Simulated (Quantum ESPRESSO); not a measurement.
# O K-edge XANES of Nd2O3 (P-3m1)

Wanted: the O K-edge spectrum of Nd2O3 (P-3m1), site by site, with its photon-energy scale.

Program: Quantum ESPRESSO 7.5. Level of theory: X-ray absorption near-edge structure, plane-wave PAW LDA, one-electron final states by a Lanczos continued fraction, without spin-orbit coupling. Results are calculated unless marked as measured.

### Step 1. The starting structure

Symmetry: P-3m1, No. 164, trigonal system. Conventional cell: a = 3.847 Å, b = 3.847 Å, c = 6.020 Å, α = 90.00°, β = 90.00°, γ = 120.00°. Nd has 7 O at 2.31 to 2.68 Å nearest. Nearest to O lie 6 Nd at 2.68 Å. Nearest to O lie 4 Nd at 2.31 to 2.39 Å. Farther neighbours and most contacts between anions are not listed.

As a file:

```cif
data_structure
_symmetry_space_group_name_H-M 'P 1'
_symmetry_Int_Tables_number 1
_cell_length_a 3.8472
_cell_length_b 3.8472
_cell_length_c 6.0204
_cell_angle_alpha 90.000
_cell_angle_beta 90.000
_cell_angle_gamma 120.000
_cell_volume 77.17
loop_
_atom_site_label
_atom_site_type_symbol
_atom_site_fract_x
_atom_site_fract_y
_atom_site_fract_z
_atom_site_occupancy
Nd1 Nd 0.33333 0.66667 0.24786 1
Nd2 Nd 0.66667 0.33333 0.75214 1
O3 O 0.00000 0.00000 0.00000 1
O4 O 0.33333 0.66667 0.64516 1
O5 O 0.66667 0.33333 0.35484 1
```

### Step 2. Ground state of the crystal

A plain self-consistent run shows whether there is a gap, which decides the set-up of the core-hole run.

scf.in reads:

```
&control
   calculation='scf', prefix='x', pseudo_dir='../pp', outdir='tmp', tprnfor=.true.
/
&system
   ibrav=0, nat=5, ntyp=4, nbnd=24
   ecutwfc=50, ecutrho=360
   occupations='smearing', smearing='mv', degauss=0.015
/
&electrons
   conv_thr=5.0e-08, electron_maxstep=120
   mixing_beta=0.5
/
ATOMIC_SPECIES
Nd 1.0 Nd.lda-spdn-kjpaw.UPF
O3 1.0 O.lda-n-kjpaw.UPF
O4 1.0 O.lda-n-kjpaw.UPF
O 1.0 O.lda-n-kjpaw.UPF
CELL_PARAMETERS angstrom
  3.84716233 0.00000000 0.00000000
  -1.92358116 3.33174031 0.00000000
  0.00000000 0.00000000 6.02041543
ATOMIC_POSITIONS crystal
Nd   0.33333333 0.66666667 0.24786006
Nd   0.66666667 0.33333333 0.75213994
O3   0.00000000 0.00000000 0.00000000
O4   0.33333333 0.66666667 0.64516284
O    0.66666667 0.33333333 0.35483716
K_POINTS automatic
8 8 5 0 0 0
```

Nd.lda-spdn-kjpaw.ld1.in reads:

```
&input
   title='Nd', zed=60., rel=1, iswitch=3, dft='PZ',
   config='[Xe] 4f3.0 5d1.0 6s1.5 6p0.5'
/
&inputp
   file_pseudopw='Nd.lda-spdn-kjpaw.UPF', author='',
   lpaw=.true.,
   pseudotype=3,
   lloc=-1,
   rcloc=2.0,
   which_augfun='PSQ',
   rmatch_augfun_nc=.true.,
   nlcc=.true.,
   new_core_ps=.true.,
   rcore=1.1,
   tm=.true.,
   lgipaw_reconstruction=.true., use_paw_as_gipaw=.true.
/
6
5S  1  0  2.00  0.00  1.40  1.70  0.0
6S  2  0  1.50  0.00  1.40  1.70  0.0
5P  2  1  6.00  0.00  1.40  1.90  0.0
6P  3  1  0.50  0.00  1.40  1.90  0.0
5D  3  2  1.00  0.00  1.40  1.80  0.0
5D  3  2  0.00  2.00  1.40  1.80  0.0
```

O.lda-n-kjpaw.ld1.in reads:

```
&input
   title='O', zed=8., rel=1, iswitch=3, dft='PZ',
   config='[He] 2s2 2p4'
/
&inputp
   file_pseudopw='O.lda-n-kjpaw.UPF', author='',
   lpaw=.true.,
   pseudotype=3,
   lloc=-1,
   rcloc=1.1,
   which_augfun='PSQ',
   rmatch_augfun_nc=.true.,
   nlcc=.true.,
   new_core_ps=.true.,
   rcore=0.7,
   tm=.true.,
   lgipaw_reconstruction=.true., use_paw_as_gipaw=.true.
/
4
2S  1  0  2.00  0.00  1.00  1.30  0.0
2S  1  0  0.00  1.00  1.00  1.30  0.0
2P  2  1  4.00  0.00  0.90  1.35  0.0
2P  2  1  0.00  0.05  0.90  1.35  0.0
```

Started as:

```
$ OMP_NUM_THREADS=1 mpirun --oversubscribe --bind-to none -np 4 pw.x -nk 4 -in scf.in > scf.out
```

What it wrote:

```text
     [... banner and references ...]
using ibrav=0 with symmetry is DISCOURAGED, use correct ibrav instead

     G-vector sticks info
     --------------------

     Using Slab Decomposition

     bravais-lattice index     =            0
     lattice parameter (alat)  =       7.2701  a.u.
     unit-cell volume          =     520.7565 (a.u.)^3
     number of atoms/cell      =            5
     number of atomic types    =            4
     number of electrons       =        40.00
     number of Kohn-Sham states=           24
     kinetic-energy cutoff     =      50.0000  Ry
     charge density cutoff     =     360.0000  Ry
     scf convergence threshold =      5.0E-08
     mixing beta               =       0.5000
     number of iterations used =            8  plain     mixing
     Exchange-correlation= SLA  PZ   NOGX NOGC
                           (   1   1   0   0   0   0   0)

     celldm(1)=   7.270083  celldm(2)=   0.000000  celldm(3)=   0.000000
     celldm(4)=   0.000000  celldm(5)=   0.000000  celldm(6)=   0.000000

     crystal axes: (cart. coord. in units of alat)
               a(1) = (   1.000000   0.000000   0.000000 )
               a(2) = (  -0.500000   0.866025   0.000000 )
               a(3) = (   0.000000   0.000000   1.564898 )

     reciprocal axes: (cart. coord. in units 2 pi/alat)
               b(1) = (  1.000000  0.577350 -0.000000 )
               b(2) = (  0.000000  1.154701  0.000000 )
               b(3) = (  0.000000 -0.000000  0.639019 )

     PseudoPot. #1 for Nd:     Pseudo is Projector augmented-wave + core cor, Zval = 11.0

     ../pp/O.lda-n-kjpaw.UPF
     Pseudo is Projector augmented-wave + core cor, Zval =  6.0
     Shape of augmentation charge: PSQ
     Using radial grid of 1095 points,  4 beta functions with:
                l(1) =   0
                l(2) =   0
                l(3) =   1
                l(4) =   1
     Q(r) pseudized with 0 coefficients

     ../pp/O.lda-n-kjpaw.UPF
     Pseudo is Projector augmented-wave + core cor, Zval =  6.0
     Shape of augmentation charge: PSQ
     Using radial grid of 1095 points,  4 beta functions with:
                l(1) =   0
[...]
Q(r) pseudized with 0 coefficients

     ../pp/O.lda-n-kjpaw.UPF
     Pseudo is Projector augmented-wave + core cor, Zval =  6.0
     Shape of augmentation charge: PSQ
     Using radial grid of 1095 points,  4 beta functions with:
[...]
l(2) =   0
                l(3) =   1
                l(4) =   1
     Q(r) pseudized with 0 coefficients

     atomic species   valence    mass     pseudopotential
     Nd               11.00     1.00000     Nd( 1.00)
     O3                6.00     1.00000     O ( 1.00)
     O4                6.00     1.00000     O ( 1.00)
     O                 6.00     1.00000     O ( 1.00)

      6 Sym. Ops. (no inversion) found

   Cartesian axes

     site n.     atom                  positions (alat units)
         1        Nd     tau(   1) = (  -0.0000000   0.5773503   0.3878756  )
         2        Nd     tau(   2) = (   0.5000000   0.2886751   1.1770221  )
         3        O3     tau(   3) = (   0.0000000   0.0000000   0.0000000  )
         4        O4     tau(   4) = (  -0.0000000   0.5773503   1.0096138  )
         5        O      tau(   5) = (   0.5000000   0.2886751   0.5552839  )

     number of k points=    40  Marzari-Vanderbilt smearing, width (Ry)=  0.0150
                       cart. coord. in units 2pi/alat
        k(    1) = (   0.0000000   0.0000000   0.0000000), wk =   0.0062500
        k(    2) = (   0.0000000   0.0000000   0.1278039), wk =   0.0125000
        k(    3) = (   0.0000000   0.0000000   0.2556078), wk =   0.0125000
        k(    4) = (   0.0000000   0.1443376   0.0000000), wk =   0.0375000
        k(    5) = (   0.0000000   0.1443376   0.1278039), wk =   0.0375000
[...]
estimated scf accuracy    <       0.01892652 Ry

[...]
total energy              =   -1094.01156955 Ry
[...]
iteration # 12     ecut=    50.00 Ry     beta= 0.50
     Davidson diagonalization with overlap
     ethr =  4.56E-09,  avg # of iterations =  2.0

     total energy              =   -1094.01156941 Ry
     estimated scf accuracy    <       0.00000093 Ry

     iteration # 13     ecut=    50.00 Ry     beta= 0.50
     Davidson diagonalization with overlap
     ethr =  2.32E-09,  avg # of iterations =  3.2

     total energy              =   -1094.01156959 Ry
     estimated scf accuracy    <       0.00000005 Ry

     iteration # 14     ecut=    50.00 Ry     beta= 0.50
     Davidson diagonalization with overlap
     ethr =  1.36E-10,  avg # of iterations =  5.0

     End of self-consistent calculation

          k = 0.0000 0.0000 0.0000 (  3091 PWs)   bands (ev):

   -25.8019 -25.6689  -8.7185  -6.7285  -6.7285  -6.5596  -6.5596  -6.5243
    -6.0422  -6.0009  -4.0435   6.8556   6.8556   6.9567   6.9567   7.0119
     7.5183   9.0311   9.0311   9.3985  13.8103  14.0737  14.0737  14.5419

          k = 0.0000 0.0000 0.1278 (  3104 PWs)   bands (ev):

   -25.7896 -25.6817  -8.6352  -6.9639  -6.7141  -6.7141  -6.5744  -6.5744
    -6.0642  -5.5068  -4.1423   6.6228   6.6228   6.7212   7.1935   7.1935
[...]
k = 0.0000 0.0000 0.2556 (  3128 PWs)   bands (ev):

[...]
k = 0.0000 0.1443 0.0000 (  3088 PWs)   bands (ev):

[...]
k = 0.0000 0.1443 0.1278 (  3096 PWs)   bands (ev):

[...]
k = 0.0000-0.5774 0.0000 (  3114 PWs)   bands (ev):

[...]
k = 0.0000-0.5774 0.1278 (  3108 PWs)   bands (ev):

[...]
k = 0.0000-0.5774 0.2556 (  3110 PWs)   bands (ev):

[...]
k = 0.2500 0.5774 0.0000 (  3108 PWs)   bands (ev):

[...]
k = 0.2500 0.5774 0.1278 (  3111 PWs)   bands (ev):

[...]
k = 0.2500 0.5774 0.2556 (  3109 PWs)   bands (ev):

[...]
k = 0.0000-0.1443 0.1278 (  3096 PWs)   bands (ev):

[...]
k = 0.0000-0.1443 0.2556 (  3107 PWs)   bands (ev):

[...]
k = 0.0000-0.2887 0.1278 (  3108 PWs)   bands (ev):

[...]
k = 0.0000-0.2887 0.2556 (  3108 PWs)   bands (ev):

[...]
k = 0.0000-0.4330 0.1278 (  3108 PWs)   bands (ev):

[...]
k = 0.0000-0.4330 0.2556 (  3116 PWs)   bands (ev):

[...]
k =-0.1250-0.3608 0.1278 (  3113 PWs)   bands (ev):

[...]
k =-0.1250-0.3608 0.2556 (  3112 PWs)   bands (ev):

[...]
k =-0.1250-0.5052 0.1278 (  3114 PWs)   bands (ev):

[...]
k =-0.1250-0.5052 0.2556 (  3111 PWs)   bands (ev):

   -25.6717 -25.6575  -9.0332  -8.7600  -7.2463  -6.9294  -6.8642  -6.7450
    -5.2247  -4.2285  -3.6570   6.1644   7.0795   7.3558   7.7070   8.0509
     8.3886   8.7550   8.9611   9.1883  14.1135  14.6892  15.6369  16.1216

     the Fermi energy is    11.1159 ev

!    total energy              =   -1094.01156965 Ry
     total all-electron energy =    -38918.608831 Ry
     estimated scf accuracy    <       0.00000001 Ry
     smearing contrib. (-TS)   =       0.00000000 Ry
     internal energy E=F+TS    =   -1094.01156965 Ry

     The total energy is F=E-TS. E is the sum of the following terms:
     one-electron contribution =     -26.20607087 Ry
     hartree contribution      =      40.59057719 Ry
     xc contribution           =    -158.93273494 Ry
     ewald contribution        =    -199.53143547 Ry
     one-center paw contrib.   =    -749.93190556 Ry

     convergence has been achieved in  14 iterations

     Forces acting on atoms (cartesian axes, Ry/au):

     atom    1 type  1   force =     0.00000000    0.00000000    0.01544366
     atom    2 type  1   force =     0.00000000    0.00000000   -0.01544289
     atom    3 type  2   force =     0.00000000   -0.00000000   -0.00000061
     atom    4 type  3   force =     0.00000000   -0.00000000    0.00125086
     atom    5 type  4   force =     0.00000000    0.00000000   -0.00125101

     Total force =     0.021912     Total SCF correction =     0.000158

     XML data file, charge density, pseudopotentials, collected wavefunctions

=------------------------------------------------------------------------------=
   JOB DONE.
=------------------------------------------------------------------------------=
```

Run time: 17 s. Hardware: 4 MPI ranks of AMD EPYC 9R14 (Zen 4), shared host; peak memory 0.15 GiB; 67 s of CPU time.

Absorbing atoms carry a label of their own (element plus a letter or digit), as the spectrum program needs them as separate species.

The mesh shows a gap of 3.87 eV, so the hole is first treated in a charged cell, without the excited electron.

### Step 3. Spectrum without a core hole, O atom 3

This cheap baseline ignores the attraction of the hole: it shows the absorber's empty states as they are in the ground state.

The absorber has 6 Nd at 2.68 Å (octahedral, site symmetry -3m).

xspectra.in reads:

```
&input_xspectra
   calculation='xanes_dipole', edge='K'
   prefix='x', outdir='tmp', xiabs=2, xe0=11.333
   xonly_plot=.false., x_save_file='xanes.sav'
   xniter=3000, xcheck_conv=20, xerror=0.005
   xcoordcrys=.false., xepsilon(1)=1, xepsilon(2)=0, xepsilon(3)=0
/
&plot
   xnepoint=413, xemin=-10, xemax=45, terminator=.true., cut_occ_states=.true.
   xgamma=0.4
/
&pseudos
   filecore='../O.wfc'
/
&cut_occ
   cut_desmooth=0.1, cut_stepl=0.05, cut_stepu=0.05, cut_ierror=1e-5
/
7 7 4 0 0 0
```

Started as:

```
$ OMP_NUM_THREADS=1 mpirun --oversubscribe --bind-to none -np 4 xspectra.x -nk 4 -in xspectra.in > xspectra.out
```

What it wrote:

```text
     [... banner and references ...]
Reading input_file

     calculation: xanes_dipole

     xepsilon  [cartesian coordinates]:   1.000000   0.000000   0.000000

     xonly_plot: FALSE
        => complete calculation: Lanczos + spectrum plot

     filecore (core-wavefunction file): ../O.wfc

     main plot parameters:
        cut_occ_states: TRUE
        gamma_mode:  constant
        -> using xgamma [eV]:  0.40
        xemin [eV]: -10.00
        xemax [eV]:  45.00
        xnepoint:  413
        xe0 [eV]:  11.333000 (energy zero read in input file)

[...]
Results of STEP 1 successfully written in x_save_file
     x_save_file name:
     ->  xanes.sav
     x_save_file version:  2

     ... End STEP 1 ...

     ... Begin STEP 2 ...

     The spectrum is calculated using the following parameters:
        xe0 [eV]:   11.3330
        the occupied states are elimintate from the spectrum
        xemin [eV]: -10.00
        xemax [eV]:  45.00
        xnepoint:  413
        constant broadening parameter [eV]:    0.400
        Core level energy [eV]:  -543.1
         (from electron binding energy of neutral atoms in X-ray data booklet)

     Cross-section successfully written in xanes.dat

     ... End STEP 2 ...

                                END JOB XSpectra
```

Wall time 42 s (4 MPI ranks); peak memory 0.12 GiB; 2.7 min of CPU time.

The O K spectrum, O atom 3, no core hole (energy from the lowest empty level; intensity scaled to a mean of 1 over the first 20 eV; the points at xe0, where the cut of filled states can leave a spike, are interpolated; polarised curves are means over the symmetry-equivalent atoms):

```csv
E (eV),isotropic,ε ⊥ c,ε ∥ c
-2.00,0.07,0.07,0.05
-1.25,0.09,0.10,0.07
-0.50,0.15,0.17,0.12
0.25,0.36,0.40,0.28
1.00,0.98,1.20,0.53
1.75,1.94,2.53,0.75
2.50,1.65,1.80,1.35
3.25,1.29,0.98,1.93
4.00,1.24,0.83,2.07
4.75,1.71,0.97,3.19
5.50,1.77,1.71,1.90
6.25,2.08,2.74,0.76
7.00,1.12,1.42,0.52
7.75,1.01,1.21,0.62
8.50,1.23,1.23,1.23
9.25,0.91,0.85,1.03
10.00,0.57,0.53,0.63
10.75,0.55,0.51,0.64
11.50,0.59,0.53,0.72
12.25,0.60,0.57,0.67
13.00,0.66,0.58,0.82
13.75,0.68,0.63,0.77
14.50,0.79,0.73,0.92
15.25,0.68,0.61,0.84
16.00,0.61,0.57,0.68
16.75,0.58,0.54,0.67
17.50,0.71,0.82,0.48
18.25,0.92,1.10,0.57
19.00,0.84,0.89,0.76
19.75,0.87,0.84,0.93
20.50,0.89,0.90,0.88
21.25,0.95,0.97,0.91
22.00,0.86,0.82,0.94
22.75,0.82,0.82,0.82
23.50,0.72,0.79,0.56
24.25,0.57,0.64,0.43
25.00,0.50,0.57,0.36
25.75,0.39,0.45,0.28
26.50,0.38,0.43,0.29
27.25,0.38,0.42,0.31
28.00,0.37,0.42,0.29
28.75,0.40,0.40,0.41
29.50,0.50,0.42,0.67
30.25,0.50,0.42,0.67
31.00,0.52,0.45,0.67
31.75,0.57,0.39,0.94
```

Main maxima below 24 eV (height): 1.7 eV (1.94), 5.0 eV (1.81), 6.2 eV (2.09), 8.6 eV (1.24), 18.4 eV (0.93) and 21.2 eV (0.95). A K edge sees empty p states on the absorber.

### Step 4. Another broadening

The final state's lifetime shortens with energy, so measured features broaden above the edge; the saved Lanczos coefficients are redrawn with a width that grows.

xspectra_plot.in reads:

```
&input_xspectra
   calculation='xanes_dipole', edge='K'
   prefix='x', outdir='tmp', xiabs=2, xe0=11.333
   xonly_plot=.true., x_save_file='xanes.sav'
   xniter=3000, xcheck_conv=20, xerror=0.005
   xcoordcrys=.false., xepsilon(1)=1, xepsilon(2)=0, xepsilon(3)=0
/
&plot
   xnepoint=413, xemin=-10, xemax=45, terminator=.true., cut_occ_states=.true.
   gamma_mode='variable', gamma_energy(1)=4, gamma_energy(2)=25, gamma_value(1)=0.3, gamma_value(2)=2.5
/
&pseudos
   filecore='../O.wfc'
/
&cut_occ
   cut_desmooth=0.1, cut_stepl=0.05, cut_stepu=0.05, cut_ierror=1e-5
/
7 7 4 0 0 0
```

Started as:

```
$ OMP_NUM_THREADS=1 xspectra.x -in xspectra_plot.in > xspectra_plot.out
```

What it wrote:

```text
     [... banner and references ...]
Reading input_file
     -------------------------------------------------------------------------

     calculation: xanes_dipole

     xonly_plot: TRUE
        => only the spectrum plot

     main plot parameters:
        cut_occ_states: TRUE
        gamma_mode:  variable
        -> first, constant up to point ( 4.00, 0.30) [eV]
        -> then, linear up to point (25.00, 2.50) [eV]
        -> finally, constant up to xemax
        xemin [eV]: -10.00
        xemax [eV]:  45.00
        xnepoint:  413
[...]
xemin [eV]: -10.00
        xemax [eV]:  45.00
        xnepoint:  413
        energy-dependent broadening parameter:
         -> first, constant up to point ( 4.00, 0.30) [eV]
         -> then, linear up to point (25.00, 2.50) [eV]
         -> finally, constant up to xemax
        Core level energy [eV]:  -543.1
         (from electron binding energy of neutral atoms in X-ray data booklet)

     Cross-section successfully written in xanes.dat

     -------------------------------------------------------------------------
                                END JOB XSpectra
     -------------------------------------------------------------------------
[key lines of the parts left out:]
Fermi level [eV]:   9.3985
```

Wall time 5.3 s (1 MPI rank); peak memory 0.05 GiB.

With a Lorentzian half width 0.3 eV up to 4 eV, rising linearly to 2.5 eV at 25 eV (counted from xe0, 1.9 eV below the zero used here), the maxima are 1.7 eV (2.18), 6.0 eV (1.78) and 19.8 eV (0.77).

[end of part 1 of 5]

[Banner, clock and machine lines of the logs are left out without a mark of their own.]

[Logs are printed without paths, hosts, clocks, repeated set-up lines and the standing remarks that a program may print on its own settings, such as how far it seeks lower states.]

[Hosts, paths, dates, database ids (printed as entryN), source tags and the programs' standing remarks are cut or masked in the printed files.]

[Lists of maxima count a maximum above −3 eV only where it reaches 4 % of the highest in the window and stands out from its surroundings by 2 % of it (1.5 % where it reaches 55 %); shoulders and weaker maxima are passed over, and of the rest the first, up to two pre-edge ones and the few strongest are named.]
